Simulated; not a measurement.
## Where I_O puts its levels in the gap of SrO (Fm-3m)

Aim: at which Fermi levels does I_O in SrO (Fm-3m) change its charge? The model is a cell of 54 host atoms with 1 O taken out and 1 I put in.

Main program and level: unnamed code; place-levels on r2SCAN runs: charge-transition levels and formation energies with image-charge correction and potential alignment at the atomic sites; PAW set soft_1.

## 1. The starting structure

The cell holds 54 atoms: 27 Sr, 26 O and 1 I. Cell: a = 10.947 Å, b = 10.947 Å, c = 10.947 Å, α = 60.0°, β = 60.0°, γ = 60.0°. It derives from SrO (space group Fm-3m). Nearest the centre at fractional (0.667, 0.667, 0.333): I52 at 0.00 Å, Sr27 at 2.58 Å, Sr33 at 2.58 Å, Sr31 at 2.58 Å, Sr43 at 2.58 Å, Sr45 at 2.58 Å, Sr49 at 2.58 Å, O46 at 3.65 Å.

Known beforehand: the electronic dielectric constant, 3.86, and the static one, 21.43, computed on the host (DFPT, PBEsol, on the r2SCAN cell), and a cell off the functional's own equilibrium shifts the ionic part.

The cell's shortest repeat is 10.9 Å.

## 2. What was run first

Levels follow from differences of total energies between charge states, each relaxed by itself.

Random displacements of about 0.05 Å break the site symmetry at the start, so that the relaxation can reach a distorted minimum if there is one. Forces are taken at one point at (¼, ¼, ¼). The cell holds 1 electron more than the neutral one, with a uniform background that keeps it neutral on the whole.

The sampling was tested on the host first: at the k-points planned (1x1x1 shifted 0.25 0.25 0.25) its energy lies 0.003 eV an atom from the dense-mesh value, under the bound of 0.02 eV set for this test; that bounds the host's error, not the defect's.

One of the inputs; charge, spin and start change from state to state.

qm1.relax/input.yaml reads:

```yaml
crystal:
  lattice:
    - [0.0, 7.74040792, 7.74040792]
    - [7.74040792, 0.0, 7.74040792]
    - [7.74040792, 7.74040792, 0.0]
  atoms:
    - { symbol: Sr, position: [0.16666667, 0.16666667, 0.16666667] }
    - { symbol: O, position: [0.0, 0.0, 0.0] }
[... 7 atom lines left out ...]
    - { symbol: O, position: [0.0, 0.33333333, 0.33333333] }
[... 3 atom lines left out ...]
    - { symbol: O, position: [0.0, 0.66666667, 0.0] }
[... 1 atom line left out ...]
    - { symbol: O, position: [0.0, 0.66666667, 0.33333333] }
[... 5 atom lines left out ...]
    - { symbol: O, position: [0.33333333, 0.0, 0.33333333] }
[... 4 atom lines left out ...]
    - { symbol: Sr, position: [0.5, 0.5, 0.5] }
[... 3 atom lines left out ...]
    - { symbol: Sr, position: [0.5, 0.83333333, 0.16666667] }
[... 1 atom line left out ...]
    - { symbol: Sr, position: [0.5, 0.83333333, 0.5] }
    - { symbol: O, position: [0.33333333, 0.66666667, 0.33333333] }
[... 1 atom line left out ...]
    - { symbol: O, position: [0.33333333, 0.66666667, 0.66666667] }
[... 1 atom line left out ...]
    - { symbol: O, position: [0.66666667, 0.0, 0.0] }
    - { symbol: Sr, position: [0.83333333, 0.16666667, 0.5] }
    - { symbol: O, position: [0.66666667, 0.0, 0.33333333] }
[... 2 atom lines left out ...]
    - { symbol: Sr, position: [0.83333333, 0.5, 0.16666667] }
[... 1 atom line left out ...]
    - { symbol: Sr, position: [0.83333333, 0.5, 0.5] }
    - { symbol: O, position: [0.66666667, 0.33333333, 0.33333333] }
[... 1 atom line left out ...]
    - { symbol: O, position: [0.66666667, 0.33333333, 0.66666667] }
    - { symbol: Sr, position: [0.83333333, 0.83333333, 0.16666667] }
    - { symbol: O, position: [0.66666667, 0.66666667, 0.0] }
[... 1 atom line left out ...]
    - { symbol: I, position: [0.66666667, 0.66666667, 0.33333333] }
[... 1 atom line left out ...]
    - { symbol: O, position: [0.66666667, 0.66666667, 0.66666667] }
  host:
    repeats: [3, 3, 3]
    atoms:
      - { symbol: Sr, position: [0.5, 0.5, 0.5] }
      - { symbol: O, position: [0.0, 0.0, 0.0] }
total_charge: -1
basis:
  ecutwfc: 500
  xc_grid: 2
hamiltonian:
  xc: r2scan
  pseudopotentials: { kind: paw, paw: { folder: soft_1 } }
kpoints:
  mp_grid: { grid: [1, 1, 1], shift: [0.25, 0.25, 0.25] }
scf:
  occupations: { method: fixed }
  max_iter: 100
output:
  forces: true
  charged_corrections:
    epsilon: 3.86
    static_epsilon: 21.43
    defect_position: [0.666667, 0.666667, 0.333333]
relax:
  f_tol: 0.02
  max_steps: 80
  random_displacement: { amplitude: 0.05, seed: 5674 }
checkpoint:
  write: "../qm1.relax.run"
  compress: false
  write_wavefunctions: true
  write_every: 100000
```

The run is started by

```console
dft run input.yaml --threads 4 --pin off --max-ram 15073MiB --backend cpu --events-out ev --progress --plain --runs-dir out
```

The relaxed structure is kept and the sampling changed to a 2×2×2 shifted mesh.

The run of this state that the levels use, under r2SCAN:

qm1.point/input.yaml reads:

```yaml
crystal:
  checkpoint: "../qm1.relax.run"
  host: checkpoint
total_charge: -1
basis:
  ecutwfc: 500
  xc_grid: 2
hamiltonian:
  xc: r2scan
  pseudopotentials: { kind: paw, paw: { folder: soft_1 } }
kpoints:
  mp_grid: { grid: [2, 2, 2], shift: [0.5, 0.5, 0.5] }
scf:
  occupations: { method: fermi_dirac, width: 0.01 }
  max_iter: 100
output:
  forces: true
  eigenvalues: true
  charged_corrections:
    epsilon: 3.86
    static_epsilon: 21.43
    defect_position: [0.666667, 0.666667, 0.333333]
  eigenstates: { localisation: true }
  populations: true
  band_densities: [{ bands: [v1, v1] }, { bands: [c1, c1] }]
  write_density: true
  write_potential: true
  volumetric_format: npy
checkpoint:
  read: "../qm1.relax.run"
  write: "../qm1.point.run"
  compress: false
  write_wavefunctions: false
  write_every: 100000
```

Relaxations under r2SCAN at one point at (¼, ¼, ¼); times on 4 threads of Intel Xeon 6975P-C (Granite Rapids), shared host:

| charge | moment (μB) | occupations | outcome | steps | largest displacement against the far atoms (Å) | time |
| --- | --- | --- | --- | --- | --- | --- |
| −1 | 0 | fixed | converged | 10 | 0.33 | 1.7 min |
| 0 | 1 | fixed | converged | 15 | 0.33 | 5.1 min |
| +1 | 0 | fixed | converged | 6 | 0.33 | 58 s |
| −1 | 2 | fixed | converged | 6 | 0.32 | 2.2 min |

Single points under r2SCAN at a 2×2×2 shifted mesh; times on 4 threads of Intel Xeon 6975P-C (Granite Rapids), shared host:

| charge | moment (μB) | occupations | outcome | time |
| --- | --- | --- | --- | --- |
| −1 | 0 | fermi-dirac | converged | 56 s |
| 0 | 1 | fermi-dirac | converged | 2 min |
| +1 | 0 | fermi-dirac | converged | 49 s |
| −1 | 2 | fermi-dirac | converged | 2 min |

Distances (Å) from I52 to the nearest atoms after relaxation with r2SCAN:

| charge | moment (μB) | 1. | 2. | 3. | 4. | 5. | 6. |
| --- | --- | --- | --- | --- | --- | --- | --- |
| −1 | 0 | Sr 2.90 | Sr 2.90 | Sr 2.90 | Sr 2.90 | Sr 2.91 | Sr 2.91 |
| −1 | 2 | Sr 2.90 | Sr 2.90 | Sr 2.90 | Sr 2.90 | Sr 2.90 | Sr 2.90 |
| 0 | 1 | Sr 2.90 | Sr 2.90 | Sr 2.91 | Sr 2.91 | Sr 2.91 | Sr 2.91 |
| +1 | 0 | Sr 2.91 | Sr 2.91 | Sr 2.91 | Sr 2.91 | Sr 2.91 | Sr 2.91 |

## 3. Levels against the band edges, r2SCAN

A charged cell interacts with its images and the background, and its potential has another zero than the host's. place-levels removes the first by a point-charge model, screened by the static dielectric constant since the ions have relaxed around the charge, and the second by comparing potentials at atoms far from the defect.

The host is a run of the defect-free crystal in the same cutoffs, grids and k-points, so that basis and sampling errors cancel in part in the differences. Its band edges come from a run of the primitive cell that searches the zone for them. Chemical potentials are energies per atom of O (O2 molecule) and I (solid I2 (Cmce)), run with the same functional and cutoff.

levels.point.yaml reads:

```yaml
host:
  run: host.point.run
  levels_from: { run: edges.point.run }
states: [qm1.point.run, q0_M1.point.run, qp1.point.run, qm1_M2.point.run]
geometry_from:
  qm1.point.run: qm1.relax.run
  q0_M1.point.run: q0_M1.relax.run
  qp1.point.run: qp1.relax.run
  qm1_M2.point.run: qm1_M2.relax.run
chemical_potentials:
  O:
    energy: -565.989614
    dataset: <sha256 of the dataset>
  I:
    energy: -7528.116164
    dataset: "<sha256 of the dataset>"
epsilon: 3.86
static_epsilon: 21.43
vertical:
  - { from: qm1.point.run, to: qm1.point_neutral.run }
  - { from: qp1.point.run, to: qp1.point_neutral.run }
  - { from: qm1_M2.point.run, to: qm1_M2.point_neutral.run }
```

The run is started by

```console
dft place-levels levels.point.yaml -- --threads 4 --pin off --max-ram 15073MiB
```

Numbers of over 12 decimals in the logs are rounded to 6 here.

The program printed:

```text
[... repeated set-up lines and file paths are left out, and long positions are rounded to six places ...]
(+1/0) 3.817 eV above the valence edge, in the conduction band
(0/-1) 3.848 eV above the valence edge (+3.977 eV without the band-filling correction), in the conduction band
formation energy of charge +1: +3.937 eV with the Fermi level at the valence edge
formation energy of charge 0: +7.754 eV with the Fermi level at the valence edge
formation energy of charge -1: +11.602 eV with the Fermi level at the valence edge
vertical -1 to 0: no energy, since no alignment is typed
  the change from vertical[0].from (qm1.point.run) to vertical[0].to (qm1.point_neutral.run): by its potential at epsilon 3.86 it stands at 0.667 0.665 0.334, with an rms radius of about 6.4 Å (3.7 3.7 3.7 Å across the planes of the cell's vectors); [...]
vertical +1 to 0: no energy, since no alignment is typed
  the change from vertical[1].from (qp1.point.run) to vertical[1].to (qp1.point_neutral.run): by its potential at epsilon 3.86 it stands at 0.667 0.667 0.333, with an rms radius of about 6.5 Å (3.7 3.7 3.7 Å across the planes of the cell's vectors); [...]
vertical -1 to 0: no energy, since no alignment is typed
  the change from vertical[2].from (qm1_M2.point.run) to vertical[2].to (qm1_M2.point_neutral.run): by its potential at epsilon 3.86 it stands at 0.667 0.666 0.333, with an rms radius of about 5.8 Å (3.3 3.3 3.3 Å across the planes of the cell's vectors); [...]
  edges by r2scan of host.levels_from (edges.point.run), its mesh sampled to repeats of 32.84 Å (the valence edge +0.086 eV and the conduction edge -0.223 eV from those of the host's own run), gap 3.799 eV; the host is sampled to repeats of 21.89 Å
  the defect's cells are sampled to repeats of 21.89 Å, like sampling
  charge +1: -118396.6527 eV with its correction of +0.523 eV, at epsilon 21.43, aligned at sites: +0.4237 eV, mean over 21 atomic sites at or beyond 5.47 Å from the defect at [0.6667, 0.6667, 0.3333], with +0.000000 for the charge's moments and without [...]
  charge 0: +0.000 eV for its dipole among its images, +0.000 omitted
  states[1] (q0_M1.point.run): levels filled in part (TS 0.002 eV): its energy is of no whole electron's
  charge -1: -118373.8267 eV with its correction of -0.366 eV, at epsilon 21.43, aligned at sites: +0.4651 eV, mean over 21 atomic sites at or beyond 5.47 Å from the defect at [0.6667, 0.6667, 0.3333], with +0.000000 for the charge's moments and without [...]
  states[0] (qm1.point.run): levels filled in part (TS 0.002 eV): its energy is of no whole electron's
  charge -1: states[3] (qm1_M2.point.run) stands 0.338 eV higher, with a moment of 2.00 μB against 0.00
  states[3] (qm1_M2.point.run): levels filled in part (TS 0.007 eV): its energy is of no whole electron's
  of states[2] (qp1.point.run): how wide its charge is, is not read beside other atoms or cores, and a band state would take no correction. [...]
  of states[1] (q0_M1.point.run): its alignment with the host at atomic sites is doubtful: the cell is too small to show whether the defect's potential has decayed: take a larger one; [...]
  of states[0] (qm1.point.run): it parts from the run at its places by a charge that spreads by about 3.7 Å along one vector (1.5 Å or more is wide), by its potential at epsilon 3.86, taken for that of held ions (one typed too small widens it), where the cell [...]
  of states[3] (qm1_M2.point.run): it parts from the run at its places by a charge that spreads by about 3.3 Å along one vector (1.5 Å or more is wide), by its potential at epsilon 3.86, taken for that of held ions (one typed too small widens it), where the [...]
  vertical[0].from (qm1.point.run): levels filled in part (TS 0.002 eV): its energy is of no whole electron's
  of vertical[0].from (qm1.point.run): it parts from the run at its places by a charge that spreads by about 3.7 Å along one vector (1.5 Å or more is wide), by its potential at epsilon 3.86, taken for that of held ions (one typed too small widens it), where [...]
  of vertical[0].to (qm1.point_neutral.run): its moments are held at its close (magnetization.spin_locking), by a field of 0.072 eV a Bohr magneton, and its energy and levels are of the state that this holds: a run that lets them go can end lower; [...]
  of vertical[1].from (qp1.point.run): it parts from the run at its places by a charge that spreads by about 3.7 Å along one vector (1.5 Å or more is wide), by its potential at epsilon 3.86, taken for that of held ions (one typed too small widens it), where [...]
  vertical[1].to (qp1.point_neutral.run): levels filled in part (TS 0.003 eV): its energy is of no whole electron's
  of vertical[1].to (qp1.point_neutral.run): its moments are held at its close (magnetization.spin_locking), by a field of 0.075 eV a Bohr magneton, and its energy and levels are of the state that this holds: a run that lets them go can end lower; [...]
  vertical[2].from (qm1_M2.point.run): levels filled in part (TS 0.007 eV): its energy is of no whole electron's
  of vertical[2].from (qm1_M2.point.run): its moments are held at its close (magnetization.spin_locking), by a field of 0.274 eV a Bohr magneton, and its energy and levels are of the state that this holds: a run that lets them go can end lower; [...]
  vertical[2].to (qm1_M2.point_neutral.run): levels filled in part (TS 0.003 eV): its energy is of no whole electron's
  of vertical[2].to (qm1_M2.point_neutral.run): its moments are held at its close (magnetization.spin_locking), by a field of 0.071 eV a Bohr magneton, and its energy and levels are of the state that this holds: a run that lets them go can end lower; [...]
```

Elapsed: 0.38 s, on 4 threads of Intel Xeon 6975P-C (Granite Rapids), shared host.

Levels between the charges placed, in eV above the valence top:

|  | gap (eV) | (+1/0) | (0/−1) |
| --- | --- | --- | --- |
| r2SCAN | 3.80 | 3.82 | 3.85 |

Corrections by state:

| charge | moment (μB) | image terms and alignment (eV) | band filling (eV) | ε used | over the lowest of its charge, as the program ranks them, band filling apart (eV) |
| --- | --- | --- | --- | --- | --- |
| +1 | 0.0 | 0.523 | - | 21.43 | 0.000 |
| 0 | 1.0 | 0.000 | - | - | 0.000 |
| −1 | 0.0 | -0.366 | -0.129 | 21.43 | 0.000 |
| −1 | 2.0 | -0.360 | - | 21.43 | 0.338 |

The charged structures listed were also run neutral, and place-levels reads from each pair, by the potential or the spins, how wide the charge is by which they differ; that can be the carrier of either run.

| charge | rms radius (Å) | spread where it is widest against the cell (Å) | wide from (Å) | reading |
| --- | --- | --- | --- | --- |
| +1 | 6.5 | 3.74 | 1.55 | wide |
| −1 | 6.4 | 3.72 | 1.55 | wide |

The neutral runs of these pairs need not share the spin of the lowest neutral state, and very wide values only mean spread over the cell.

From the program's caveats on the states, each cut to its opening words:

- charge +1: how wide its charge is, is not read beside other atoms or cores, and a band state would take no correction
- charge +1, 0 (1 μB), −1, −1 (2 μB): its alignment with the host at atomic sites is doubtful: the cell is too small to show whether the defect's potential has decayed: take a larger one
- charge 0 (1 μB): its moments are held at its close (magnetization.spin_locking), by a field of 0.073 eV a Bohr magneton, and its energy and levels are of the state that this [...]
- charge 0 (1 μB), −1 (2 μB): flagged: stability check not made
- charge −1: it parts from the run at its places by a charge that spreads by about 3.7 Å along one vector (1.5 Å or more is wide), by its potential at epsilon 3.86, taken [...]
- charge −1: a band-filling correction moves a carrier to the host's band edge, which changes its energy by -0.129 eV
- charge −1: the host's ions (past the first shell or, of a walk that freed a part, those that it held) aren't shown at rest: they stand up to 0.088 Å off their sites, 0.77 [...]
- charge −1 (2 μB): it parts from the run at its places by a charge that spreads by about 3.3 Å along one vector (1.5 Å or more is wide), by its potential at epsilon 3.86, taken [...]
- charge −1 (2 μB): its moments are held at its close (magnetization.spin_locking), by a field of 0.274 eV a Bohr magneton, and its energy and levels are of the state that this [...]

The host's formation energy from the elements is -2.976 eV per atom; it sets how far the chemical potentials can move.

Formation energies (eV), O-rich (Δμ(O) = 0.00 eV, Δμ(Sr) = -5.95 eV, Δμ(I) = 0.00 eV):

| charge | Fermi level at the valence top | at the conduction bottom |
| --- | --- | --- |
| +1 | 3.94 | 7.74 |
| 0 | 7.75 | 7.75 |
| −1 | 11.60 | 7.80 |

Formation energies (eV), Sr-rich (Δμ(Sr) = 0.00 eV, Δμ(O) = -5.95 eV, Δμ(I) = 0.00 eV):

| charge | Fermi level at the valence top | at the conduction bottom |
| --- | --- | --- |
| +1 | -2.01 | 1.78 |
| 0 | 1.80 | 1.80 |
| −1 | 5.65 | 1.85 |

## 4. The same at the relaxations' own k-points

The relaxations' own energies give the levels at their sampling, for comparison.

levels.relax_mesh.yaml reads:

```yaml
host:
  run: host.relax.run
  levels_from: { run: edges.relax.run }
states: [qm1.relax.run, q0_M1.relax.run, qp1.relax.run, qm1_M2.relax.run]
chemical_potentials:
  O:
    energy: -565.989614
    dataset: <sha256 of the dataset>
  I:
    energy: -7528.116164
    dataset: "<sha256 of the dataset>"
```

The run is started by

```console
dft place-levels levels.relax_mesh.yaml -- --threads 4 --pin off --max-ram 15073MiB
```

The program printed:

```text
(+1/0) 3.846 eV above the valence edge (+3.944 eV without the band-filling correction), in the conduction band
[...]
formation energy of charge +1: +3.959 eV with the Fermi level at the valence edge
formation energy of charge 0: +7.804 eV with the Fermi level at the valence edge
formation energy of charge -1: +11.686 eV with the Fermi level at the valence edge
  edges by r2scan of host.levels_from (edges.relax.run), its mesh sampled to repeats of 32.84 Å (the valence edge +0.075 eV and the conduction edge -0.477 eV from those of the host's own run), gap 3.799 eV; the host is sampled to repeats of 10.95 Å
[... the lines on each state left out ...]
```

Wall time 0.13 s (4 threads).

Levels between neighbouring charges, in eV above the valence top:

|  | gap (eV) | (+1/0) | (0/−1) |
| --- | --- | --- | --- |
| one point at (¼, ¼, ¼) | 3.80 | 3.85 | 3.88 |
| a 2×2×2 shifted mesh | 3.80 | 3.82 | 3.85 |

Going from one point at (¼, ¼, ¼) to a 2×2×2 shifted mesh moves formation energies against the elements by up to 0.08 eV; band-filling terms, which differ between samplings, are in these energies.

## 5. Summary of results

| Property | Result |
| --- | --- |
| gap of the host | 3.80 eV (r2SCAN) |
| level (plus 1/0) | 3.82 eV above the valence top, past the conduction bottom |
| level (0/minus 1) | 3.85 eV above the valence top, past the conduction bottom (3.98 eV above the valence top without the band-filling term) |
| lowest of the charges placed, just above the valence top (0.02 eV) | +1 |
| lowest of the charges placed, just below the conduction bottom (0.02 eV) | +1 |
| lowest formation energy at mid-gap of the charges run, O-rich | 5.84 eV |
| lowest formation energy at mid-gap of the charges run, Sr-rich | -0.11 eV |

What this shows: Of the charges placed (−1, 0 and +1), +1 is the lowest from 0.02 eV above the valence top to 0.02 eV below the conduction bottom, a gap of 3.80 eV. (+1/0) lies 0.02 eV from a band edge, less than the doubt on such levels. Charges above +1 were not placed, so these runs say nothing of levels that involve them. States placed: +1 at 0 μB; 0 at 1 μB; −1 at 0 μB and 2 μB. Other spin states or structures, where not listed, weren't placed. The program finds carriers beyond a band edge of the host and adds a band-filling term at charge −1 (-0.13 eV); steps to such a charge show no bound level, and a defect level inside a band would be read the same way. I is taken at its element; compounds, which aren't counted here, bound the chemical potentials and would shift these formation energies. Going from one point at (¼, ¼, ¼) to a 2×2×2 shifted mesh moves formation energies against the elements by up to 0.08 eV; band-filling terms, which differ between samplings, are in these energies. The program doubts the alignment of potentials for at least one state, a sign that the cell is small. What this leaves open: r2SCAN makes the gap too small and tends to spread out bound carriers; where a gas molecule sets a chemical potential or the host's formation energy, its binding is uncorrected; spin–orbit coupling, which can matter with heavy atoms, is left out; force components of up to 0.12 eV/Å remain in a run at the final settings.

[Logs are printed without paths, hosts, clocks, repeated set-up lines and the standing remarks that a program may print on its own settings, such as how far it seeks lower states.]

[Hosts, paths, dates, database ids (printed as entryN), source tags and the programs' standing remarks are cut or masked in the printed files.]

[Where a table of states has a column of steps, it counts the stored structures, which are thinned; the runs took as many ionic steps or more.]

[A defect's name tells the site on which it was built; relaxed atoms can leave that site.]

[For some hosts the program warned that the k-mesh of the response run may be too coarse for force constants and the static dielectric constant; such warnings are not shown here.]
